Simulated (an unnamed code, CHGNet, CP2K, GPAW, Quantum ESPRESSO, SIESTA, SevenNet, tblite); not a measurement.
**A faulty GPAW run on void in Rb2H4Pd (98 atoms)**

Program: GPAW 26.7.0, a calculation on a cell of 28 Rb, 56 H and 14 Pd, 23.5 Å³ an atom.

run.py reads:

```python
import numpy as np
from ase.io import read
from gpaw import GPAW, FermiDirac

atoms = read("structure.xyz")
atoms.calc = GPAW(
    mode="lcao",
    basis="dzp",
    h=0.2,
    xc="PBE",
    kpts={"size": (1, 1, 1), "gamma": True},
    occupations=FermiDirac(0.05),
    maxiter=6,
    symmetry={"point_group": False},
    txt="gpaw.txt",
)
energy = atoms.get_potential_energy(force_consistent=True)
forces = atoms.get_forces()
print(f"energy {energy:.6f} eV")
print("forces (eV/A)")
for i, (a, f) in enumerate(zip(atoms, forces)):
    print(f"{i:4d} {a.symbol:2s} {f[0]:10.5f} {f[1]:10.5f} {f[2]:10.5f}")
print(f"Fermi level {atoms.calc.get_fermi_level():.4f} eV")
for k in range(len(atoms.calc.get_ibz_k_points())):
    for s in range(atoms.calc.get_number_of_spins()):
        e = atoms.calc.get_eigenvalues(kpt=k, spin=s)
        n = np.searchsorted(e, atoms.calc.get_fermi_level())
        print(f"k {k} spin {s} levels about the Fermi level:", np.round(e[max(n - 6, 0):n], 4).tolist(), "|", np.round(e[n:n + 6], 4).tolist())
```

structure.xyz reads:

```xyz
98
Lattice="11.65400 0.00000 0.00000 0.00000 11.65400 0.00000 0.00000 0.00000 16.99000" Properties=species:S:1:pos:R:3 pbc="T T T"
Rb 0.00862 2.89101 2.17098
Rb 0.02098 2.93366 6.38161
Rb 2.93867 11.62102 2.13649
Rb 2.90627 0.00221 6.36632
H 1.14104 1.18055 16.93003
H 4.68025 4.63468 0.00527
H 1.72829 4.13682 4.24852
H 4.08636 1.73656 4.26364
H 11.64409 0.01736 1.69017
H 2.95336 2.90639 5.89553
[... 84 atom lines left out ...]
H 9.91767 7.50867 12.75541
H 8.77033 8.72745 14.46410
H 5.83667 5.83469 15.31496
Pd 8.74866 8.72232 12.73078
```

Run with:

```
> OMP_NUM_THREADS=1 python run.py > output.txt
```

What it wrote:

```text
gpaw.KohnShamConvergenceError
```

gpaw.txt:

```text
Input parameters:
  mode=LCAO(),
  basis={'default': 'dzp'},
  h=0.2,
  kpts=MonkhorstPack(size=(1, 1, 1), gamma=True),
  maxiter=6,
  occupations=Occupations(name='fermi-dirac', width=0.05, fixmagmom=False),
  symmetry=Symmetry(point_group=False),
  xc=XC(name='PBE')
Unit cell  # Å
| periodic |         x |         y |         z |   lengths |    angles |
|----------|-----------|-----------|-----------|-----------|-----------|
|      yes | 11.654000 |  0.000000 |  0.000000 | 11.654000 | 90.000000 |
|      yes |  0.000000 | 11.654000 |  0.000000 | 11.654000 | 90.000000 |
|      yes |  0.000000 |  0.000000 | 16.990000 | 16.990000 | 90.000000 |
Number of symmetries: 1
Symmetry operations  # r_c * U_cc + t_c -> r_c
|   | kind |            matrix            |
|---|------|------------------------------|
| 0 |  E   |  1, 0, 0,  0, 1, 0,  0, 0, 1 |
BZ-sampling:
  Number of BZ points: 1
  Number of IBZ points: 1
  Monkhorst-Pack size: [1, 1, 1]
  Monkhorst-Pack shift: [0, 0, 0]
K-points  # in reciprocal-cell coordinates
|   |                                coordinates |     weight |
|---|--------------------------------------------|------------|
| 0 | (  0.00000000,   0.00000000,   0.00000000) | 1.00000000 |
basis functions: 1190
Spin-components: 1 (collinear spins)
Bands:           324
Projectors:      392
Spin-degeneracy: 2
Datatype:        <class 'float'>
Parallelization:
  kpt:    1
  domain: 1
  band:   1
Density:
  Valence electrons: 532.0
  Components: 1
  Grid points: [60 60 84]
  Charge: 0.0  # |e|
Potential:
  Grid points: [60 60 84]
species:
  Rb:
    name:    Rubidium
    Z:       37.0
    valence: 9
    core:    28
    LCAO basis set for Rb:
      Name: dzp
      Number of radial functions: 9
      Number of spherical harmonics: 19
        l=0, rc=4.6094 Bohr: 4s-sz confined orbital
        l=0, rc=13.4375 Bohr: 5s-sz confined orbital
        l=1, rc=5.6094 Bohr: 4p-sz confined orbital
        l=1, rc=16.0000 Bohr: 5p-sz confined orbital
        l=0, rc=2.6406 Bohr: 4s-dz split-valence wave
        l=0, rc=8.4375 Bohr: 5s-dz split-valence wave
        l=1, rc=3.2500 Bohr: 4p-dz split-valence wave
        l=1, rc=10.5156 Bohr: 5p-dz split-valence wave
        l=1, rc=13.4375 Bohr: p-type Gaussian polarization
      Number of RI-basis functions 0
  H:
    name:    Hydrogen
    Z:       1.0
    valence: 1
    core:    0
    LCAO basis set for H:
      Name: dzp
      Number of radial functions: 3
      Number of spherical harmonics: 5
        l=0, rc=6.4219 Bohr: 1s-sz confined orbital
        l=0, rc=3.6094 Bohr: 1s-dz split-valence wave
        l=1, rc=6.4219 Bohr: p-type Gaussian polarization
      Number of RI-basis functions 0
  Pd:
    name:    Palladium
    Z:       46.0
    valence: 16
    core:    30
    LCAO basis set for Pd:
      Name: dzp
      Number of radial functions: 9
      Number of spherical harmonics: 27
        l=0, rc=10.0312 Bohr: 5s-sz confined orbital
        l=1, rc=3.5312 Bohr: 4p-sz confined orbital
        l=1, rc=16.0000 Bohr: 5p-sz confined orbital
        l=2, rc=6.2031 Bohr: 4d-sz confined orbital
        l=0, rc=6.0156 Bohr: 5s-dz split-valence wave
        l=1, rc=2.4062 Bohr: 4p-dz split-valence wave
        l=1, rc=9.9375 Bohr: 5p-dz split-valence wave
        l=2, rc=3.6719 Bohr: 4d-dz split-valence wave
        l=1, rc=10.0312 Bohr: p-type Gaussian polarization
      Number of RI-basis functions 0
Reference energy: -4192778.186988  # eV
eigensolver:
density mixing:
  MSR1-Mixer
occupation numbers:
  Fermi-Dirac:
    width: 0.0500  # eV
FastPoissonSolver using
    Stencil: 6*3+1=19 point O(h^6) finite-difference Laplacian
xc functional:
  name: PBE with 2 nearest neighbor stencil
interpolation: tri-quintic # 5. degree polynomial
Initialization done in: 15.311 s
convergence criteria:
- Maximum [total energy] change in last 3 cyles: 0.0005 eV / valence electron
- Maximum integral of absolute [dens]ity change: 0.0001 electrons / valence electron
- Maximum integral of absolute [eigenst]ate change: 4e-08 eV^2 / valence electron
maximum number of iterations: 6
SCF iterations
|iter     |      energy | eigst |  dens |
|---------|-------------|-------|-------|
|iter:   1| -339.910343 |      c|       |
|iter:   2| -318.224383 |      c| -0.88 |
|iter:   3| -276.674652 |      c| -0.94 |
|iter:   4| -288.029244 |      c| -1.30 |
|iter:   5| -273.132000 |      c| -1.31 |
|iter:   6| -268.954928 |      c| -1.54 |
timing:  # [seconds]
```

It took 4.8 min on 1 thread of Arm Neoverse V2, shared host; peak memory 2.8 GiB.

Banners, paths, timers and routine set-up lines are dropped from the logs unmarked, and long logs keep their key lines alone; longer cuts are marked.

Q: Name the fault.

Too few SCF iterations: iteration limit 6.

The run ended unconverged.

[Also dropped from logs without a mark: logging warnings of Python, and SIESTA's first energy breakdown and zero terms.]

[Logs are printed without paths, hosts, clocks, repeated set-up lines and the standing remarks that a program may print on its own settings, such as how far it seeks lower states.]

[Hosts, paths, dates, database ids (printed as entryN), source tags and the programs' standing remarks are cut or masked in the printed files.]

[This study's Quantum ESPRESSO runs used version 7.5.]
